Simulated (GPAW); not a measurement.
# Optical response of LiBr, part 2 of 2

Wanted: where LiBr starts to absorb, how strongly, and its refractive index.

GPAW 26.7.0; DFT, PBE, plane-wave PAW (GPAW data sets), scalar-relativistic, RPA, optical limit.

So far. Step 2 (Ground state): There is a gap, 4.94 eV on this mesh (points off the mesh can give less), so no carriers' term is needed.

## (4) Dielectric function, RPA

Local fields let the induced charge screen the field inside the cell, which as a rule lowers ε, most along directions where the density is uneven.

This step: DFT, PBE, plane-wave PAW (GPAW data sets), scalar-relativistic, RPA, optical limit (GPAW 26.7.0).

df.py reads:

```python
from gpaw.response.df import DielectricFunction

df = DielectricFunction('full.gpw', frequencies={'type': 'nonlinear', 'domega0': 0.03, 'omega2': 8},
                        ecut=50,
                        eta=0.15,
                        nbands=36,
                        txt='df.txt')
for direction in ['x']:
    df.get_dielectric_function(xc='RPA', direction=direction, filename=f'df_{direction}.csv')
```

Run with:

```sh
> OMP_NUM_THREADS=1 python df.py
```

Numbers of over 12 decimals in the logs are rounded to 6 here.

The program printed:

```text
Using integrator: PointIntegrator
NonLinearFrequencyDescriptor(from 0.000 to 62.066 eV, 492 points)
Nonperiodic BCs:  [False False False]
Using integrator: PointIntegrator
NonLinearFrequencyDescriptor(from 0.000 to 62.066 eV, 492 points)
Nonperiodic BCs:  [False False False]

Calculating chi0 body with:
    Ground state adapter containing:
    Number of spins: 1
    Number of kpoints: 1331
    Number of irreducible kpoints: 56
    Number of completely occupied states: 4
    Number of partially occupied states: 4

    Linear response parametrization:
    q_c: [0.0, 0.0, 0.0]
    Number of frequency points: 492
    Planewave cutoff: 50.0
    Number of bands: 36
    Number of planewaves: 27
    Broadening (eta): 0.15

Integrating chi0 body.

Symmetries of q_c:
    Direct symmetries (Uq -> q): 48
    Indirect symmetries (TUq -> q): 0
In total 48 allowed symmetries.

56 groups of equivalent kpoints. 95.792637% reduction.

Integral kind: spectral function

Calculating chi0 optical extensions with:
    Ground state adapter containing:
    Number of spins: 1
    Number of kpoints: 1331
    Number of irreducible kpoints: 56
    Number of completely occupied states: 4
    Number of partially occupied states: 4

    Linear response parametrization:
    Number of frequency points: 492
    Planewave cutoff: 50.0
    Number of bands: 36
    Number of planewaves: 27
    Broadening (eta): 0.15
Integrating chi0 head and wings.

Symmetries of q_c:
    Direct symmetries (Uq -> q): 48
    Indirect symmetries (TUq -> q): 0
In total 48 allowed symmetries.

56 groups of equivalent kpoints. 95.792637% reduction.

Integral kind: spectral function wings
```

Run time: 7.5 s. Hardware: 1 thread of Arm Neoverse V1, shared host; peak memory 0.19 GiB.

Read-outs, printed or worked out from the files:

| Property | Result |
| --- | --- |
| electronic dielectric constant ε∞, mean over x, y and z (by symmetry where fewer were run) | 3.138 |
| main peak of Im epsilon, first axis | 7.778 eV |

Some rows of df_x.csv (energy; Re and Im without local fields; Re and Im with them):

```text
0.000000, 3.710935, -0.000000, 3.137989, -0.000000
0.429336, 3.718405, 0.005246, 3.143660, 0.003983
0.878195, 3.742528, 0.010965, 3.161978, 0.008329
1.347938, 3.786834, 0.017506, 3.195645, 0.013309
1.840057, 3.856720, 0.025407, 3.248817, 0.019348
2.356191, 3.960710, 0.035579, 3.328104, 0.027167
2.898142, 4.113028, 0.049740, 3.444648, 0.038151
3.467895, 4.339570, 0.071630, 3.619037, 0.055382
4.067647, 4.694966, 0.111730, 3.895758, 0.087783
4.699832, 5.336008, 0.229683, 4.408089, 0.189574
5.367152, 6.303213, 0.903576, 5.142349, 0.799947
6.072622, 7.424604, 3.294212, 5.907724, 2.783826
6.819608, 5.997807, 4.225319, 4.178536, 3.398736
7.611886, 4.276025, 8.174317, 3.293084, 5.569089
8.453705, 3.948036, 6.106192, 2.367474, 3.038197
9.349861, -0.492959, 6.088486, 1.201850, 3.421366
10.305790, -1.333494, 4.035620, 0.471413, 3.115533
11.327680, -1.734836, 2.187134, -0.473760, 2.702120
12.422601, -1.093225, 1.153481, -0.838915, 1.593382
13.598673, -0.546833, 0.922581, -0.321945, 1.000848
```

The Im ε, E ∥ x has structure finer than the step of the table below, so its rows give means over 0.5 eV, whole bins alone (the curve runs from 0 to 14.0 eV). Peaks (eV: height): 7.04: 4.63, 7.79: 5.89, 8.89: 4.13.

Values under the direct gap are tails of Lorentzian lines. Table of Im ε, E ∥ x by photon energy; means over each step:

| photon energy (eV) | Im ε, E ∥ x |
| --- | --- |
| 0.5 | 0.00466 |
| 1.0 | 0.00959 |
| 1.5 | 0.0151 |
| 2.0 | 0.0216 |
| 2.5 | 0.0299 |
| 3.0 | 0.0409 |
| 3.5 | 0.0570 |
| 4.0 | 0.0839 |
| 4.5 | 0.144 |
| 5.0 | 0.399 |
| 5.5 | 1.01 |
| 6.0 | 2.47 |
| 6.5 | 3.81 |
| 7.0 | 3.91 |
| 7.5 | 4.77 |
| 8.0 | 3.99 |
| 8.5 | 3.13 |
| 9.0 | 3.89 |
| 9.5 | 3.53 |
| 10.0 | 3.50 |
| 10.5 | 3.14 |
| 11.0 | 3.29 |
| 11.5 | 2.71 |
| 12.0 | 2.59 |
| 12.5 | 1.62 |
| 13.0 | 1.21 |
| 13.5 | 0.906 |

The Re ε, E ∥ x by photon energy:

photon energy (eV), Re ε, E ∥ x and a bar from the least value:
```
      0.0       3.14 ##################
      0.5       3.15 ##################
      1.0       3.17 ##################
      1.5       3.21 ##################
      2.0       3.27 ##################
      2.5       3.36 ###################
      3.0       3.47 ###################
      3.5       3.63 ####################
      4.0       3.86 #####################
      4.5       4.21 ######################
      5.0       4.76 #########################
      5.5       5.36 ###########################
      6.0       5.96 ##############################
      6.5       4.70 ########################
      7.0       4.08 ######################
      7.5       4.08 ######################
      8.0      -0.08 ###
      8.5       2.39 ##############
      9.0       1.34 ##########
      9.5       1.24 #########
     10.0       0.39 #####
     10.5       0.61 ######
     11.0       0.12 ####
     11.5      -0.18 ###
     12.0      -0.71 #
     12.5      -0.77 
     13.0      -0.85 
     13.5      -0.28 ###
```

Values under the direct gap are tails of Lorentzian lines. Loss function −Im 1/ε at q → 0, E ∥ x against energy loss; read off at these points:

| energy loss (eV) | loss function −Im 1/ε at q → 0, E ∥ x |
| --- | --- |
| 0.00 | 0 |
| 0.50 | 4.7e-4 |
| 1.00 | 9.5e-4 |
| 1.50 | 0.00146 |
| 2.00 | 0.00202 |
| 2.50 | 0.00264 |
| 3.00 | 0.00338 |
| 3.50 | 0.00429 |
| 4.00 | 0.00556 |
| 4.50 | 0.00780 |
| 5.00 | 0.0160 |
| 5.50 | 0.0324 |
| 6.00 | 0.0590 |
| 6.50 | 0.105 |
| 7.00 | 0.122 |
| 7.50 | 0.120 |
| 8.00 | 0.268 |
| 8.15 | 0.360 |
| 8.50 | 0.202 |
| 9.00 | 0.226 |
| 9.50 | 0.258 |
| 10.00 | 0.283 |
| 10.50 | 0.313 |
| 11.00 | 0.296 |
| 11.50 | 0.373 |
| 12.00 | 0.332 |
| 12.50 | 0.502 |
| 13.00 | 0.547 |
| 13.43 | 1.01 |
| 13.50 | 0.980 |

The reflectivity at normal incidence, E ∥ x has structure finer than the step of the table below, so its rows give means over 0.25 eV, whole bins alone (the curve runs from 0 to 14.0 eV). Peaks (eV: height): 7.041: 22.4, 7.907: 30.6, 11.252: 28.5, 12.261: 39.7, 13.169: 39.0, 13.774: 31.0.

Table of reflectivity at normal incidence, E ∥ x by photon energy; means over each step:

| photon energy (eV) | reflectivity at normal incidence, E ∥ x (%) |
| --- | --- |
| 0.25 | 7.76 |
| 0.50 | 7.78 |
| 0.75 | 7.82 |
| 1.00 | 7.88 |
| 1.25 | 7.95 |
| 1.50 | 8.04 |
| 1.75 | 8.15 |
| 2.00 | 8.29 |
| 2.25 | 8.45 |
| 2.50 | 8.63 |
| 2.75 | 8.84 |
| 3.00 | 9.09 |
| 3.25 | 9.38 |
| 3.50 | 9.72 |
| 3.75 | 10.1 |
| 4.00 | 10.6 |
| 4.25 | 11.2 |
| 4.50 | 11.9 |
| 4.75 | 12.8 |
| 5.00 | 13.9 |
| 5.25 | 15.1 |
| 5.50 | 16.2 |
| 5.75 | 17.9 |
| 6.00 | 19.8 |
| 6.25 | 20.9 |
| 6.50 | 21.0 |
| 6.75 | 19.2 |
| 7.00 | 21.4 |
| 7.25 | 18.9 |
| 7.50 | 23.4 |
| 7.75 | 27.9 |
| 8.00 | 25.9 |
| 8.25 | 13.7 |
| 8.50 | 16.3 |
| 8.75 | 19.9 |
| 9.00 | 21.7 |
| 9.25 | 20.4 |
| 9.50 | 19.6 |
| 9.75 | 22.2 |
| 10.00 | 23.3 |
| 10.25 | 21.5 |
| 10.50 | 20.7 |
| 10.75 | 22.3 |
| 11.00 | 24.9 |
| 11.25 | 27.6 |
| 11.50 | 25.1 |
| 11.75 | 26.7 |
| 12.00 | 30.8 |
| 12.25 | 38.1 |
| 12.50 | 33.3 |
| 12.75 | 33.2 |
| 13.00 | 36.9 |
| 13.25 | 35.3 |
| 13.50 | 26.6 |
| 13.75 | 29.4 |

Refractive index n and extinction k against photon energy:

| photon energy (eV) | n | k |
| --- | --- | --- |
| 0.0 | 1.77 | 0 |
| 0.5 | 1.77 | 0.00131 |
| 1.0 | 1.78 | 0.00269 |
| 1.5 | 1.79 | 0.00420 |
| 2.0 | 1.81 | 0.00596 |
| 2.5 | 1.83 | 0.00812 |
| 3.0 | 1.86 | 0.0109 |
| 3.5 | 1.91 | 0.0149 |
| 4.0 | 1.96 | 0.0211 |
| 4.5 | 2.05 | 0.0337 |
| 5.0 | 2.18 | 0.0836 |
| 5.5 | 2.32 | 0.207 |
| 6.0 | 2.49 | 0.492 |
| 6.5 | 2.33 | 0.853 |
| 7.0 | 2.25 | 1.00 |
| 7.5 | 2.29 | 1.08 |
| 8.0 | 1.36 | 1.39 |
| 8.5 | 1.78 | 0.880 |
| 9.0 | 1.66 | 1.20 |
| 9.5 | 1.56 | 1.10 |
| 10.0 | 1.40 | 1.25 |
| 10.5 | 1.37 | 1.12 |
| 11.0 | 1.32 | 1.28 |
| 11.5 | 1.12 | 1.20 |
| 12.0 | 1.05 | 1.35 |
| 12.5 | 0.717 | 1.13 |
| 13.0 | 0.574 | 1.09 |
| 13.5 | 0.592 | 0.792 |

At chosen wavelengths:

| wavelength (nm) | n | k | R (%) | 1/α |
| --- | --- | --- | --- | --- |
| 1550 | 1.78 | 0.002 | 7.8 | 58 µm |
| 1064 | 1.78 | 0.003 | 7.9 | 27 µm |
| 800 | 1.79 | 0.004 | 8.1 | 15 µm |
| 450 | 1.85 | 0.009 | 8.8 | 3.8 µm |
| 405 | 1.87 | 0.011 | 9.2 | 2.8 µm |
| 248 | 2.18 | 0.083 | 13.9 | 236 nm |
| 193 | 2.36 | 0.806 | 20.9 | 19 nm |

Below the direct gap, k and the depth come from the tails of the Lorentzian lines, not from transitions.

Rows near the edge hang on the gap, which this functional as a rule makes too small, and phonon-assisted absorption is left out.

## (5) Summary of results

| Item | Value |
| --- | --- |
| electronic dielectric constant ε∞, mean over x, y and z (by symmetry where fewer were run) (RPA) | 3.14 |
| main peak of Im epsilon, first axis | 7.78 eV |

In words: At this level (PBE, RPA) LiBr has ε∞ = 3.14 and n = 1.78 at 1550 nm, and Im ε peaks at 7.8 eV. On the mesh the gap is 4.93 eV and the least direct gap 4.94 eV. Local fields change the static value along x from 3.71 to 3.14 (-15 %). Distinct maxima of Im ε, read by a parabola through the highest points, lie at 6.57 eV (4.1), 7.03 eV (4.6), 7.78 eV (5.9) and 8.90 eV (4.1). Excitons and phonon-assisted transitions are missing; PBE gaps are as a rule too small, which pulls the onset down and ε∞ up. The sum runs over mesh points, so small or evenly spaced maxima can still be ripples of the mesh.

[Machine, clock and banner lines and Python warnings are left out of the logs.]

[Logs are printed without paths, hosts, clocks, repeated set-up lines and the standing remarks that a program may print on its own settings, such as how far it seeks lower states.]

[Hosts, paths, dates, database ids (printed as entryN), source tags and the programs' standing remarks are cut or masked in the printed files.]
